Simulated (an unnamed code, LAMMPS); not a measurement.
# How settings change the result for liquid Li2CO3 at 1100 K (114 atoms)

One fixed geometry of liquid Li2CO3 at 1100 K (114 atoms) is solved on a ladder of settings. A setting counts as converged where the r.m.s. difference of forces stays under 1 % of the r.m.s. force.

Program: the unnamed code. Level of theory: Kohn-Sham DFT, PBE, PAW (set soft_2), plane waves. Results are calculated unless marked as measured.

This is a report of a sequence of runs, with most program output left out.

### 1. The starting structure

The cell holds 114 atoms: 19 C, 57 O and 38 Li. Its edges and angles: a = 10.916 Å, b = 10.916 Å, c = 10.916 Å, α = 90.0°, β = 90.0°, γ = 90.0°. 38 Li+, 19 CO3 2- placed at random, at 1.79 g/cm³; overlaps pushed apart, then 10 ps at 1500 K with harmonic planar carbonate ions with charges +1 on C and -1 on O; Joung-Cheatham ions (J. Phys. Chem. B 112, 9020 (2008)); charges of ions scaled by 0.8. Snapshot after 20 ps at 1100 K and fixed volume.

What the set-up can't give: The starting topology of bonds comes from the classical model, and needn't be the one that DFT or experiment would give. Only the Γ point is sampled, in a cell whose shortest periodic width is 11 Å.

### 2. The classical run that made the cell

A classical potential supplies the starting structure, since it reaches far longer times than DFT.

This step: classical MD, harmonic planar carbonate ions with charges +1 on C and -1 on O; Joung-Cheatham ions (J. Phys. Chem. B 112, 9020 (2008)); charges of ions scaled by 0.8 (LAMMPS 22 Jul 2025 - Update 4).

in.lmp reads:

```
# liquid Li2CO3
units real
atom_style full
boundary p p p
bond_style harmonic
angle_style harmonic
dihedral_style opls
improper_style harmonic
special_bonds lj 0 0 0.5 coul 0 0 0.75
read_data data.lmp
neigh_modify delay 0 every 1 check yes one 4000
comm_modify cutoff 12.0
timestep 0.5
thermo_style custom step time temp pe press density
thermo_modify norm yes
# push overlapping molecules apart
pair_style soft 2.6
pair_coeff * * 0.0
variable a equal ramp(1,60)
fix ad all adapt 1 pair soft a * * v_a
velocity all create 1500 476796 mom yes dist gaussian
fix lim all nve/limit 0.03
fix lan all langevin 1500 1500 50 476797 zero yes
thermo 1000
run 3000 post no
unfix ad
pair_style lj/cut/coul/long 9.0
pair_modify mix arithmetic tail yes
pair_coeff 1 1 0.0860 3.4000   # C
pair_coeff 2 2 0.1553 3.1660   # O
pair_coeff 3 3 0.3367 1.4094   # Li
kspace_style pppm 1.0e-4
thermo 100
minimize 1e-5 1e-3 300 3000
# [... 15 lines left out ...]
compute msd all msd com yes
thermo 5000
fix md all nvt temp 1100 1100 100
run 20000 post no
print "== T1100: mean square displacement over the hold $(c_msd[4]:%.2f) A^2"
unfix md
uncompute msd
write_dump all custom T1100.dump id type xs ys zs modify sort id
```

Launch:

```sh
$ lmp -in in.lmp -log none -nocite
```

The input also reads data.lmp (atoms, bonds and types; not printed here).

### 3. Plane-wave single point

The first run fixes the reference, at a cutoff of 420 eV.

input.yaml reads:

```yaml
crystal:
  lattice:
    - [10.9164, 0.0, 0.0]
    - [0.0, 10.9164, 0.0]
    - [0.0, 0.0, 10.9164]
  atoms:
    - { symbol: C, position: [0.89497, 0.72218, 0.837] }
    - { symbol: O, position: [0.95071, 0.68244, 0.74195] }
    - { symbol: O, position: [0.85196, 0.81765, 0.83497] }
    - { symbol: O, position: [0.83931, 0.65342, 0.90593] }
    - { symbol: C, position: [0.97156, 0.10052, 0.70965] }
    - { symbol: O, position: [0.97993, 0.1642, 0.61143] }
    - { symbol: O, position: [0.87416, 0.11484, 0.76424] }
    - { symbol: O, position: [0.0635, 0.03486, 0.73938] }
    - { symbol: C, position: [0.23655, 0.72223, 0.92366] }
    - { symbol: O, position: [0.34756, 0.74314, 0.94996] }
    - { symbol: O, position: [0.18821, 0.62255, 0.90726] }
    - { symbol: O, position: [0.18266, 0.82182, 0.89784] }
    - { symbol: C, position: [0.406, 0.89295, 0.28666] }
    - { symbol: O, position: [0.46416, 0.88871, 0.39221] }
    - { symbol: O, position: [0.40669, 0.97822, 0.21885] }
    - { symbol: O, position: [0.3346, 0.79725, 0.25614] }
    - { symbol: C, position: [0.18602, 0.68827, 0.53814] }
    - { symbol: O, position: [0.09903, 0.69634, 0.45679] }
    - { symbol: O, position: [0.19258, 0.76002, 0.62798] }
    - { symbol: O, position: [0.28525, 0.66635, 0.49242] }
    - { symbol: C, position: [0.01002, 0.64162, 0.17766] }
    - { symbol: O, position: [0.12034, 0.64709, 0.1861] }
    - { symbol: O, position: [0.9795, 0.53173, 0.16474] }
    - { symbol: O, position: [0.93253, 0.72992, 0.1706] }
    - { symbol: C, position: [0.08616, 0.0015, 0.13312] }
    - { symbol: O, position: [0.18192, 0.0511, 0.07956] }
    - { symbol: O, position: [0.97689, 0.02612, 0.07632] }
    - { symbol: O, position: [0.07378, 0.01966, 0.24788] }
    - { symbol: C, position: [0.40907, 0.37581, 0.03243] }
    - { symbol: O, position: [0.3882, 0.35575, 0.92383] }
    - { symbol: O, position: [0.45058, 0.28819, 0.09747] }
    - { symbol: O, position: [0.43312, 0.48877, 0.07053] }
    - { symbol: C, position: [0.58156, 0.66928, 0.68187] }
    - { symbol: O, position: [0.54612, 0.76972, 0.62794] }
    - { symbol: O, position: [0.53523, 0.63172, 0.7825] }
    - { symbol: O, position: [0.68153, 0.61258, 0.64926] }
    - { symbol: C, position: [0.43822, 0.25715, 0.5245] }
    - { symbol: O, position: [0.42001, 0.17778, 0.44435] }
    - { symbol: O, position: [0.33596, 0.29722, 0.56969] }
    - { symbol: O, position: [0.54324, 0.29561, 0.55897] }
    - { symbol: C, position: [0.68606, 0.34517, 0.88913] }
    - { symbol: O, position: [0.7019, 0.43858, 0.96094] }
    - { symbol: O, position: [0.67036, 0.24293, 0.93693] }
    - { symbol: O, position: [0.64925, 0.36131, 0.78787] }
    - { symbol: C, position: [0.61851, 0.88642, 0.08417] }
    - { symbol: O, position: [0.52714, 0.91118, 0.01036] }
    - { symbol: O, position: [0.62819, 0.76394, 0.0905] }
    - { symbol: O, position: [0.72962, 0.94347, 0.07159] }
    - { symbol: C, position: [0.88365, 0.42757, 0.51508] }
    - { symbol: O, position: [0.98962, 0.47073, 0.5398] }
    - { symbol: O, position: [0.82433, 0.35519, 0.57786] }
    - { symbol: O, position: [0.84209, 0.46288, 0.42174] }
    - { symbol: C, position: [0.18695, 0.35538, 0.3164] }
    - { symbol: O, position: [0.12689, 0.29363, 0.38995] }
    - { symbol: O, position: [0.20579, 0.29979, 0.22046] }
    - { symbol: O, position: [0.25634, 0.45486, 0.33278] }
    - { symbol: C, position: [0.77815, 0.19386, 0.28369] }
    - { symbol: O, position: [0.80888, 0.29081, 0.2301] }
    - { symbol: O, position: [0.86983, 0.13997, 0.29996] }
    - { symbol: O, position: [0.6865, 0.19166, 0.35283] }
    - { symbol: C, position: [0.05336, 0.35895, 0.88076] }
    - { symbol: O, position: [0.13617, 0.36965, 0.78849] }
    - { symbol: O, position: [0.07832, 0.34121, 0.98733] }
    - { symbol: O, position: [0.95829, 0.41847, 0.86439] }
    - { symbol: C, position: [0.38365, 0.05627, 0.75805] }
    - { symbol: O, position: [0.30833, 0.07849, 0.83902] }
    - { symbol: O, position: [0.48467, 0.11407, 0.74279] }
    - { symbol: O, position: [0.34295, 0.98682, 0.66873] }
    - { symbol: C, position: [0.84645, 0.85666, 0.42756] }
    - { symbol: O, position: [0.94165, 0.91989, 0.42709] }
    - { symbol: O, position: [0.75765, 0.85681, 0.34833] }
    - { symbol: O, position: [0.81931, 0.8065, 0.52522] }
    - { symbol: C, position: [0.59528, 0.53354, 0.30914] }
    - { symbol: O, position: [0.51373, 0.44641, 0.32447] }
    - { symbol: O, position: [0.61661, 0.58792, 0.40463] }
    - { symbol: O, position: [0.65867, 0.54259, 0.22443] }
    - { symbol: Li, position: [0.02059, 0.82692, 0.29863] }
    - { symbol: Li, position: [0.24894, 0.13072, 0.61492] }
    [... 30 atom lines left out ...]
    - { symbol: Li, position: [0.02514, 0.53591, 0.36362] }
    - { symbol: Li, position: [0.69274, 0.36421, 0.37445] }
    - { symbol: Li, position: [0.36018, 0.81988, 0.56853] }
    - { symbol: Li, position: [0.60477, 0.34859, 0.06734] }
    - { symbol: Li, position: [0.10186, 0.30972, 0.59143] }
    - { symbol: Li, position: [0.621, 0.4382, 0.6317] }
kpoints:
  mp_grid: { grid: [1, 1, 1] }
hamiltonian:
  xc: pbe
scf:
  occupations: { method: fermi_dirac, width: 0.025 }
output:
  forces: true
  stress: true
  populations: intrinsic
  dos:
    method: { smearing: { sigma: 0.1 } }
    de: 0.1
    projected: { site_lists: { C: [C], Li: [Li], O: [O] } }
  eigenvalues: true
  write_density: true
  write_potential: true
  volumetric_format: npy
```

Launch:

```sh
$ dft run input.yaml --threads 4 --pin off --max-ram 8192MiB --backend cpu --events-out ev --progress --plain --runs-dir out
```

Run time: 44 s. Hardware: 4 threads of Arm Neoverse N1, shared host; peak memory 1.6 GiB.

Read from the output:

```
free energy                                      : -44929.1522 eV
free energy per atom                             : -394.1154 eV/atom
SCF cycles                                       : 11
pressure                                         : 7.846 GPa
r.m.s. force component                           : 2.592 eV/Å
longest force                                    : 14.85 eV/Å
Fermi energy                                     : 3.588 eV
gap (highest filled to lowest empty level) : 1.21 eV
```

The r.m.s. force component of 2.6 eV/Å and the pressure of 7.8 GPa set the scale for the differences below.

### 4. Support functions low

The cell is solved in localised support functions.

This step: Kohn-Sham DFT, PBE, PAW (set soft_2), localised support functions (low) (unnamed code).

input.yaml, the sections that differ from step 3:

```yaml
scf:
  occupations: { method: fermi_dirac, width: 0.025 }
  eigensolver: { kind: { support_functions: { accuracy: low } } }
  max_iter: 150
output:
  forces: true
  stress: true
  populations: true
  dos:
    method: { smearing: { sigma: 0.1 } }
    de: 0.1
    projected: { site_lists: { C: [C], Li: [Li], O: [O] } }
  eigenvalues: true
# crystal, kpoints, hamiltonian: as in step 3
```

Run time: 4.8 min. Hardware: 4 threads; peak memory 3 GiB; 19 min of CPU time.

The program notes that the band table was not solved further than the SCF left it and it switched symmetry off.

Keys that differ from the reference: support_functions.accuracy = "low" and scf.max_iter = 150.

Forces differ from the reference by 6.3 meV/Å r.m.s., 0.24 % of their size, well within a tolerance of 1 %; the energy by -4.9 meV/atom and the pressure by -0.033 GPa. It took 4.8 min and 13 cycles; the reference's time can't be set against it, since the two runs asked for unlike analyses.

### 5. Cutoff 250 eV

The basis is cut, and this run measures the price in accuracy. It goes from 420 to 250 eV.

This step: Kohn-Sham DFT, PBE, PAW (set soft_2), plane waves (unnamed code).

input.yaml, the sections that differ from step 4:

```yaml
scf:
  occupations: { method: fermi_dirac, width: 0.025 }
output:
  forces: true
  stress: true
  populations: intrinsic
  dos:
    method: { smearing: { sigma: 0.08 } }
    de: 0.1
    projected: { site_lists: { C: [C], Li: [Li], O: [O] } }
  eigenvalues: true
basis:
  ecutwfc: "250 eV"
# crystal, kpoints, hamiltonian: as in step 4
```

Wall time 24 s (4 threads); peak memory 0.96 GiB.

The program notes that the cutoff lies under the one recommended for these potentials.

Forces differ from the reference by 270 meV/Å r.m.s., 10 % of their size, far over a tolerance of 1 %; the energy by +1040 meV/atom, the pressure by -0.20 GPa and the gap by +0.017 eV. The setting is coarser than the default on purpose.

### 6. Functional r2SCAN (500 eV)

The meta-GGA r2SCAN uses the kinetic energy density as well as the density and its gradient. Besides, the cutoff goes from 420 to 500 eV.

This step: Kohn-Sham DFT, r2SCAN, PAW (set soft_2), plane waves (unnamed code).

input.yaml, the sections that differ from step 5:

```yaml
hamiltonian:
  xc: r2scan
output:
  forces: true
  stress: true
  populations: true
  dos:
    method: { smearing: { sigma: 0.1 } }
    de: 0.1
    projected: { site_lists: { C: [C], Li: [Li], O: [O] } }
  eigenvalues: true
# crystal, kpoints, scf: as in step 5
# basis: removed
```

Wall time 96 s (4 threads); peak memory 3.3 GiB.

Forces differ from the reference by 230 meV/Å r.m.s., 8.9 % of their size; the pressure by -3.0 GPa and the gap by +0.41 eV. It took 96 s and 11 cycles; the reference's time can't be set against it, since the two runs asked for unlike analyses.

### 7. Functional LDA

LDA has no gradient correction and tends to overbind.

This step: Kohn-Sham DFT, LDA, PAW (set soft_2), plane waves (unnamed code).

input.yaml, the sections that differ from step 6:

```yaml
hamiltonian:
  xc: lda
output:
  forces: true
  stress: true
  populations: intrinsic
  dos:
    method: { smearing: { sigma: 0.08 } }
    de: 0.1
    projected: { site_lists: { C: [C], Li: [Li], O: [O] } }
  eigenvalues: true
# crystal, kpoints, scf: as in step 6
```

Wall time 38 s (4 threads); peak memory 1.6 GiB.

Forces differ from the reference by 312 meV/Å r.m.s., 12 % of their size; the pressure by -5.7 GPa and the gap by -0.046 eV.

### 8. Cutoff 300 eV

A lower cutoff means fewer plane waves; the question is what that does to the forces. It goes from 420 to 300 eV.

This step: Kohn-Sham DFT, PBE, PAW (set soft_2), plane waves (unnamed code).

input.yaml, the sections that differ from step 7:

```yaml
hamiltonian:
  xc: pbe
output:
  forces: true
  stress: true
  populations: true
  dos:
    method: { smearing: { sigma: 0.1 } }
    de: 0.1
    projected: { site_lists: { C: [C], Li: [Li], O: [O] } }
  eigenvalues: true
basis:
  ecutwfc: "300 eV"
# crystal, kpoints, scf: as in step 7
```

Wall time 26 s (4 threads); peak memory 1.2 GiB.

Forces differ from the reference by 110 meV/Å r.m.s., 4.2 % of their size, over a tolerance of 1 %; the energy by +256 meV/atom and the pressure by +0.65 GPa. The setting is coarser than the default on purpose.

### 9. Support functions medium

With localised support functions most steps grow linearly with size, though the diagonalisation grows faster unless the density matrix is cut; this run measures error and cost at this size. Besides, the program derives a nominal cutoff of 464 eV for this run, against the reference's 420.

This step: Kohn-Sham DFT, PBE, PAW (set soft_2), localised support functions (medium) (unnamed code).

Changes to input.yaml since step 8:

```diff
@@ -13,2 +13,4 @@
   occupations: { method: fermi_dirac, width: 0.025 }
+  eigensolver: { kind: { support_functions: { accuracy: medium } } }
+  max_iter: 150
 output:
@@ -22,3 +24 @@
   eigenvalues: true
-basis:
-  ecutwfc: "300 eV"
```

It took 5.3 min on 4 threads; peak memory 3.1 GiB.

Keys that differ from the reference: support_functions.accuracy = "medium" and scf.max_iter = 150.

Forces differ from the reference by 6.3 meV/Å r.m.s., 0.24 % of their size, well within a tolerance of 1 %; the energy by -5.0 meV/atom and the pressure by -0.032 GPa. It took 5.3 min and 15 cycles; the reference's time can't be set against it, since the two runs asked for unlike analyses.

### 10. The ladder side by side

Each row is set against the plane-wave reference (Kohn-Sham DFT, PBE, PAW (set soft_2), plane waves; r.m.s. force component 2.59 eV/Å). Energies are set beside the reference only for runs with its functional, potentials and electron count. The program adds a Pulay correction for the finite basis to its stress, so pressure follows the cutoff otherwise than in a code without one. Times are for 4 threads of Arm Neoverse N1, shared host. The reference's time includes grids, which some other runs skip.

```tsv
run	Δ force, r.m.s. (meV/Å)	share of r.m.s. force (%)	Δ energy (meV/atom)	Δ pressure (GPa)	Δ gap (eV)	cycles	time	host memory (GiB)
reference	-	-	-	-	-	11	44 s	1.6
support functions low	6.33	0.244	-4.94	-0.033	1.0e-4	13	4.8 min	3.0
cutoff 250 eV	270	10.4	1040	-0.198	0.0168	12	24 s	0.96
functional r2SCAN (500 eV)	230	8.89	-	-2.95	0.415	11	96 s	3.3
functional LDA	312	12.1	-	-5.73	-0.0465	11	38 s	1.6
cutoff 300 eV	110	4.25	256	0.648	-0.0019	11	26 s	1.2
support functions medium	6.28	0.242	-4.95	-0.0315	3.0e-4	15	5.3 min	3.1
```

[end of part 1 of 2]

[Logs are printed without paths, hosts, clocks, repeated set-up lines and the standing remarks that a program may print on its own settings, such as how far it seeks lower states.]

[Hosts, paths, dates, database ids (printed as entryN), source tags and the programs' standing remarks are cut or masked in the printed files.]
